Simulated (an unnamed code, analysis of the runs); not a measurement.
# (CH2)6 chain with thiolate ends, between Au (111) faces with adatoms

Where do the molecule's levels lie against the Fermi level, and what passes?

The experiment to be reproduced. Published conductances of hexanedithiol on gold spread over two decades, from 2 × 10⁻⁵ to 2 × 10⁻³ G0 (as collected in arXiv:0802.0629).

Program: the unnamed code. Level of theory: DFT PBE, plane waves, PAW; relaxation of a junction, electrodes held but for their tips, in the first sound run; inputs show where later runs differ. Results are calculated unless marked as measured.

This is a report of a sequence of runs, with most program output left out.

**1. The structure**

The cell holds 67 atoms: 47 Au, 2 S, 6 C and 12 H. Its edges and angles: a = 8.825 Å, b = 8.825 Å, c = 25.978 Å, α = 90.0°, β = 90.0°, γ = 60.0°. Electrodes: Au (111) 3x3 face with an adatom; the apex atoms were set 11.904 Å apart; the free molecule is SCCCCCCS. Regions: lower lead, 28 atoms (28 Au); bridge, 20 atoms (2 S, 6 C and 12 H); upper lead, 19 atoms (19 Au). The structure is stacked along c, and the current runs across the ab planes.

**2. Relaxing the junction**

The bridge and the electrodes' tips relax, while 45 atoms stay at the lead's spacing, so that the ends still repeat as a lead.

input.yaml

```yaml
crystal:
  lattice:
    - [8.8246926292, 0.0, 0.0]
    - [4.4123463146, 7.6424079975, 0.0]
    - [0.0, 0.0, 25.9784746984]
  atoms:
    - { symbol: Au, position: [0.833333333, 0.833333333, 0.0] }
    - { symbol: Au, position: [0.833333333, 0.166666667, 0.0] }
    - { symbol: Au, position: [0.833333333, 0.5, 0.0] }
    - { symbol: Au, position: [0.166666667, 0.833333333, 0.0] }
    - { symbol: Au, position: [0.166666667, 0.166666667, 0.0] }
    - { symbol: Au, position: [0.166666667, 0.5, 0.0] }
    - { symbol: Au, position: [0.5, 0.833333333, 0.0] }
    - { symbol: Au, position: [0.5, 0.166666667, 0.0] }
[... 55 atom lines left out ...]
    - { symbol: Au, position: [0.722222222, 0.055555556, 0.907547416] }
    - { symbol: Au, position: [0.055555556, 0.388888889, 0.907547416] }
    - { symbol: Au, position: [0.055555556, 0.722222222, 0.907547416] }
    - { symbol: Au, position: [0.055555556, 0.055555556, 0.907547416] }
kpoints:
  mp_grid: { grid: [2, 2, 1] }
scf:
  occupations: { method: fermi_dirac, width: 0.1 }
hamiltonian:
  xc: pbe
relax:
  constraints:
    - { sites: [0, 1, 2, 3, 4, 5, 6, 7, 8, 9, 10, 11, 12, 13, 14, 15, 16, 17, 18, 19, 20, 21, 22, 23, 24, 25, 26, 49, 50, 51, 52, 53, 54, 55, 56, 57, 58, 59, 60, 61, 62, 63, 64, 65, 66] }
  f_tol: 0.05
  max_steps: 35
```

On the command line:

```
dft run input.yaml --threads 16 --pin off --max-ram 32768MiB --backend cpu --events-out ev --progress --plain --runs-dir out
```

Run time: 18 min. Hardware: 16 threads of Arm Neoverse N1, shared host; peak memory 14 GiB; 4.6 h of CPU time.

This run has no spin polarisation although its electron count is odd.

Step by step (22 of 30):

```
step  energy less that of the first step (eV)  largest force component (eV/Å)
   1                                   0.0000                          0.6617
   2                                  -0.0863                          1.0489
   4                                  -0.2078                          0.0500
   5                                  -0.2188                          0.0581
   7                                  -0.2334                          0.0630
   8                                  -0.2372                          0.0642
   9                                  -0.2398                          0.0789
  11                                  -0.2422                          0.1368
  12                                  -0.2441                          0.0785
  13                                  -0.2459                          0.0434
  15                                  -0.2481                          0.0636
  16                                  -0.2495                          0.0564
  18                                  -0.2523                          0.0658
  19                                  -0.2530                          0.0724
  20                                  -0.2541                          0.0747
  22                                  -0.2564                          0.0740
  23                                  -0.2572                          0.0831
  24                                  -0.2578                          0.0807
  26                                  -0.2596                          0.0613
  27                                  -0.2602                          0.0765
  29                                  -0.2612                          0.0229
  30                                  -0.2614                          0.0330
```

The atoms that moved most (Å):

```
atom      dx      dy      dz  length
 H38   1.619   0.302  -0.118   1.651
 H48   0.409   1.568  -0.068   1.622
 H39   1.593   0.056  -0.070   1.595
 H45   0.811   1.297  -0.061   1.531
 H40   1.049   0.938  -0.160   1.416
 H46  -0.297   1.209  -0.057   1.247
 H37   1.030  -0.532   0.058   1.161
 H47   0.944   0.534   0.023   1.085
```

This step gave:

```
energy at zero smearing : -621512.9859 eV
```

The largest force component on a free atom ends at 0.033 eV/Å, under the limit of 0.05. The apex atoms end 11.99 Å apart, and their nearest bridge atoms lie at 2.28 Å (Au–S) and 2.27 Å (Au–S).

**3. Transmission between the leads**

This step: DFT PBE, plane waves, PAW; transmission of a junction between electrodes (unnamed code).

The cell is now read as a scatterer between two semi-infinite leads, named by two sites one period apart. The scattering states in its self-consistent potential are matched to the leads' states at each energy. A mesh across the current samples the surface zone of the faces.

Edit input.yaml of step 2 so:

```diff
@@ -33,24 +33,24 @@
     - { symbol: Au, position: [0.722222222, 0.722222222, 0.184905168] }
-    - { symbol: Au, position: [0.5, 0.5, 0.270886072] }
-    - { symbol: S, position: [0.480604204, 0.435109788, 0.356558126] }
-    - { symbol: C, position: [0.42534443, 0.6479779, 0.382373524] }
-    - { symbol: C, position: [0.400003037, 0.658883768, 0.440760476] }
-    - { symbol: C, position: [0.56982926, 0.546262915, 0.470737021] }
-    - { symbol: C, position: [0.549217822, 0.577175214, 0.529035391] }
-    - { symbol: C, position: [0.433016933, 0.514158773, 0.55397353] }
[... 34 atom lines left out ...]
+    - { symbol: H, position: [0.4418180823, 0.7494439543, 0.6224703447] }
+    - { symbol: H, position: [0.2568112619, 0.7195723397, 0.6236536644] }
+    - { symbol: Au, position: [0.4958438635, 0.5101546313, 0.7308190188] }
     - { symbol: Au, position: [0.277777778, 0.277777778, 0.815094832] }
@@ -74,3 +74,3 @@
 kpoints:
-  mp_grid: { grid: [2, 2, 1] }
+  mp_grid: { grid: [4, 4, 1] }
 scf:
@@ -79,6 +79,8 @@
   xc: pbe
-relax:
-  constraints:
-    - { sites: [0, 1, 2, 3, 4, 5, 6, 7, 8, 9, 10, 11, 12, 13, 14, 15, 16, 17, 18, 19, 20, 21, 22, 23, 24, 25, 26, 49, 50, 51, 52, 53, 54, 55, 56, 57, 58, 59, 60, 61, 62, 63, 64, 65, 66] }
-  f_tol: 0.05
-  max_steps: 35
+output:
+  transmission: { leads: [[58, 8]], e_range: [-2.0, 2.0], de: 0.05, kmesh: [4, 4] }
+  dos: { projected: true, e_range: [-5, 4] }
+  write_potential: true
+  write_density: true
+  volumetric_format: npy
+  elf: true
```

It took 53 min on 16 threads; peak memory 23 GiB; 12 h of CPU time.

This step gave:

```yaml
energy_at_zero_smearing: -621514.9301 eV
transmission_at_the_energy_nearest_the_fermi_level_one_spin: 5.42e-4
step_of_the_lead_s_hamiltonian: 38 meV
channels_of_the_bulk_lead_one_spin_mean_over_the_mesh: 7.438
```

Table of transmission, one spin by energy, zero at the Fermi level:

energy (eV), transmission, one spin and a bar:
```
    -2.00     0.0074 #############
    -1.90     0.0040 #######
    -1.80     0.0047 #########
    -1.70     0.0031 ######
    -1.55     0.0006 #
    -1.45     0.0010 ##
    -1.35     0.0016 ###
    -1.25     0.0019 ####
    -1.15     0.0018 ###
    -1.05     0.0015 ###
    -0.90     0.0011 ##
    -0.80     0.0009 ##
    -0.70     0.0010 ##
    -0.60     0.0013 ##
    -0.50     0.0029 #####
    -0.40     0.0131 ########################
    -0.35     0.0163 ##############################
    -0.25     0.0053 ##########
    -0.15     0.0019 ###
    -0.10     0.0060 ###########
    -0.05     0.0006 #
     0.00     0.0005 #
     0.05     0.0004 #
     0.15     0.0003 
     0.25     0.0002 
     0.40     0.0025 #####
     0.50     0.0001 
     0.60     0.0001 
     0.70     0.0001 
     0.80     0.0001 
     0.90     0.0001 
     1.05     0.0001 
     1.15     0.0001 
     1.25     0.0001 
     1.35     0.0001 
     1.45     0.0000 
     1.55     0.0000 
     1.70     0.0001 
     1.80     0.0000 
     1.90     0.0000 
     2.00     0.0000
```

The open channels of the lead, one spin by energy, zero at the Fermi level:

energy (eV), open channels of the lead, one spin and a bar from the least value:
```
   -2.000       16.8 ##############################
   -1.800       10.9 ###############
   -1.600        6.4 ####
   -1.400        4.9 
   -1.200        5.7 ##
   -1.000        5.7 ##
   -0.800        5.7 ##
   -0.600        5.8 ##
   -0.400        5.8 ##
   -0.200        7.7 #######
    0.000        7.4 ######
    0.200        7.7 #######
    0.400        7.3 ######
    0.600        7.3 ######
    0.800        7.3 ######
    1.000        7.3 ######
    1.200        8.1 ########
    1.400        7.9 #######
    1.600        7.9 #######
    1.800        7.5 #######
    2.000        7.5 #######
```

The planar mean of the electrostatic potential energy, less the Fermi level oscillates, so the rows of the table below give means over windows of 2.45 Å about each position, cut where the curve ends. Its maxima inside the range that stand out by 2 % of the span (Å: eV): 1.2: 0.917, 3.6: 0.999, 8.2: 4.86, 10.7: 4.63, 13.0: 4.50, 15.2: 4.60, 17.8: 4.88, 22.4: 0.999, 24.8: 0.917. Its minima: 2.5: -16.2, 4.8: -16.0, 9.7: 2.39, 11.8: 2.72, 14.0: 1.92, 16.2: 2.61, 21.2: -16.0, 23.5: -16.2.

Planar mean of the electrostatic potential energy, less the Fermi level against z; means over each step:

z (Å), planar mean of the electrostatic potential energy, less the Fermi level (eV) and a bar from the least value:
```
     1.23       -8.0 
     3.68       -7.9 
     6.12       -1.3 #################
     8.58        3.8 ##############################
    11.03        3.5 #############################
    13.47        3.3 #############################
    15.93        3.6 ##############################
    18.38        3.8 ##############################
    20.83       -6.8 ###
    23.28       -7.7 #
    25.73       -5.3 #######
```

Projected DOS an atom over height of the atomic layer and energy from the Fermi level. Layers: Au9 Au9 Au9 Au S C C C C C C S Au Au9 Au9 (hydrogen named only where alone); broadened by a Gaussian of 0.15 eV, since few k-points sample the long cell.

Ten even steps from '0' (0.00 states/eV) to '9' (4.57 states/eV), each cell a mean:
```
000000000000000
000000000000000
000000000000000
000000000000000
000000000001000
000010000003000
000020000004000
000010000002000
000100000001100
101200000001210
222200000001222
555400000001455
456700000001765
345900000001954
446900011101964
535700011101753
445600000001654
446400000001464
656300000000365
555400000000455
544400000000444
443200000000234
```
Columns: height of the atomic layer (Å) from 0 to 23.6 (not evenly spaced); rows upwards: energy from the Fermi level (eV) from -4.97 to 1.47.

ELF in the cb plane at fractional x = 0.499, with atoms of Au and S and C and H within 0.2 Å of it. It is the smooth field of the valence electrons, not physical close to the nuclei.

Ten even steps from '0' (0.00 × 1e-1) to '9' (9.97 × 1e-1), each cell a mean:
```
00016874100000000000000000012233322123432112
00048997100000000000000000011222221122222123
20059998200000000342000000001222211112221235
51169998200110003786100000001122111111111245
83269996101220016998200000001122111111111235
85567884002320018998200000011222211122221234
66862452002331028997100111112233321123332122
36961363124553126884001222212234322234432111
66765774346886335642112233322233322223432112
85324554346886444665432345432222221122222123
74101354324775324777663456542222211112221235
76201586211343114764673467642221111111111245
87302898300221014631484356542222111111111235
98401798300120016865674345432222211122221234
87400486100110027999873233322233321123332122
76200143000000027899852122211234322234432111
43100000000000026787631011112233322223432112
21000000000000014565310000011222221122222123
00000000000000012332100000001122211112221235
00000000000000000110000000001122111111111245
00000000000000000000000000001122111111111235
00000000000000000000000000011222211122221234
00000000000000000000000000012233321123332122
00002431000000000000000000012334322234432111
```
Columns run along c (16.0 Å, from fractional 0.38 to 1.00 of the cell), rows up along b (8.8 Å). Atoms in or near the plane, at fractional coordinates: C at (0.44, 0.70), S at (0.65, 0.45), H at (0.45, 0.80), Au at (0.73, 0.51).

Valence density in the cb plane at fractional x = 0.499, with atoms of Au and S and C and H within 0.2 Å of it. It is the smooth field of the valence electrons, not physical close to the nuclei.

Ten steps, logarithmic in the rise over the least value, from '0' (0 e/Å³) to '9' (13 e/Å³), each cell a mean:
```
00000000000000000000000000000000134543223554
00000000000000000000000000000000123332122333
00000000111000000000000000000000012221111222
01111012342100000000000000000000011111111111
02332223453100000000000000000000011211111221
12454334553100111000121000000000122322112332
12455555553211122111232100000000124432223443
12455555554212333212332100001111235543224554
12345444444323454322332111123332234543223554
23444322333323455432333222246764223332122333
34444211123222344322344433368986322221111222
44344210122211222211344444479996322111111111
44444210112110111111344344468986322211111221
34443200011100000001244444346764222322112332
22332100000000000000234443223332224432223443
01111000000000000000122321111111235543224554
00000000000000000000001110000001134543223554
00000000000000000000000000000000123332122332
00000000000000000000000000000000012221111222
00000000000000000000000000000000011111111111
00000000000000000000000000000000011211111221
00000000000000000000000000000000112322112332
00000000000000000000000000000000124432223443
00000000000000000000000000000000135543224554
```
Columns run along c (16.0 Å, from fractional 0.33 to 0.94 of the cell), rows up along b (8.8 Å). Atoms in or near the plane, at fractional coordinates: S at (0.36, 0.51), C at (0.44, 0.70), S at (0.65, 0.45), H at (0.45, 0.80), Au at (0.73, 0.51).

Electrostatic potential energy in the cb plane at fractional x = 0.499, with atoms of Au and S and C and H within 0.2 Å of it. With pseudopotentials it is smooth inside the atoms' cores, unlike the true potential.

Ten even steps from '0' (-33 eV) to '9' (13 eV), each cell a mean:
```
99999999999999999999999999999999999999985457
99999999999999999999999999999999999999987778
99999999999999989999999999999999999999998889
99999999999999748999999999999999999999999999
99999998668998527999999999999999999999999999
99999998436785338999999999988999999999998889
99999999731361006999999999878999999999986568
99999999710151006899888999888999999999975357
88789998741475247898766788888999988788875457
63236887556888888888765788778889863136887778
20003762115899998899877788875468720002788889
10001650102899999999998999841016610001799999
20002751103899999999999999820104720002799999
62126874236999999999999999841115862126888889
87778998789999999999999999974358987788986568
99999999999999999999999999998889999999975357
99999999999999999999999999999999999999985457
99999999999999999999999999999999999999987778
99999999999999999999999999999999999999998889
99999999999999999999999999999999999999999999
99999999999999999999999999999999999999999999
99999999999999999999999999999999999999998889
99999999999999999999999999999999999999986568
99999999999999999999999999999999999999975357
```
Columns run along c (16.0 Å, from fractional 0.24 to 0.86 of the cell; values clipped at the 3rd and 97th percentile), rows up along b (8.8 Å). Atoms in or near the plane, at fractional coordinates: Au at (0.27, 0.50), S at (0.36, 0.51), C at (0.44, 0.70), S at (0.65, 0.45), H at (0.45, 0.80), Au at (0.73, 0.51).

The transmission at the computed energy nearest the Fermi level is 5.4e-4. The value hangs on where a semilocal functional puts the molecule's levels, which is known only roughly. This chain holds gauche bonds, so it is not the stretched conformer. The lead's Hamiltonian steps by 38.0 meV, which the program calls too much for a lead.

**4. Conductance and thermopower from T(E)**

This step: Landauer integrals over the computed T(E), interpolated linearly between its energies (analysis of the runs above).

Conductance and thermopower are moments of T(E) over the thermal window.

This step gave:

- conductance at 300 K, interpolated from T(E): 7.96e-4 G₀

T(E) held rigid; rough near sharp steps of T(E). Conductance at 300 K against shift of the leads' level:

shift of the leads' level (eV), conductance at 300 K (G₀) and a bar:
```
    -1.65     0.0020 ######
    -1.50     0.0009 ##
    -1.35     0.0016 #####
    -1.20     0.0019 #####
    -1.05     0.0015 ####
    -0.90     0.0011 ###
    -0.75     0.0010 ###
    -0.60     0.0015 ####
    -0.45     0.0071 #####################
    -0.30     0.0104 ##############################
    -0.15     0.0032 #########
    -0.05     0.0019 #####
     0.10     0.0003 #
     0.25     0.0002 #
     0.40     0.0013 ####
     0.55     0.0001 
     0.70     0.0001 
     0.85     0.0001 
     1.00     0.0001 
     1.15     0.0001 
     1.30     0.0001 
     1.65     0.0001
```

[end of part 1 of 2]

[Logs are printed without paths, hosts, clocks, repeated set-up lines and the standing remarks that a program may print on its own settings, such as how far it seeks lower states.]

[Hosts, paths, dates, database ids (printed as entryN), source tags and the programs' standing remarks are cut or masked in the printed files.]
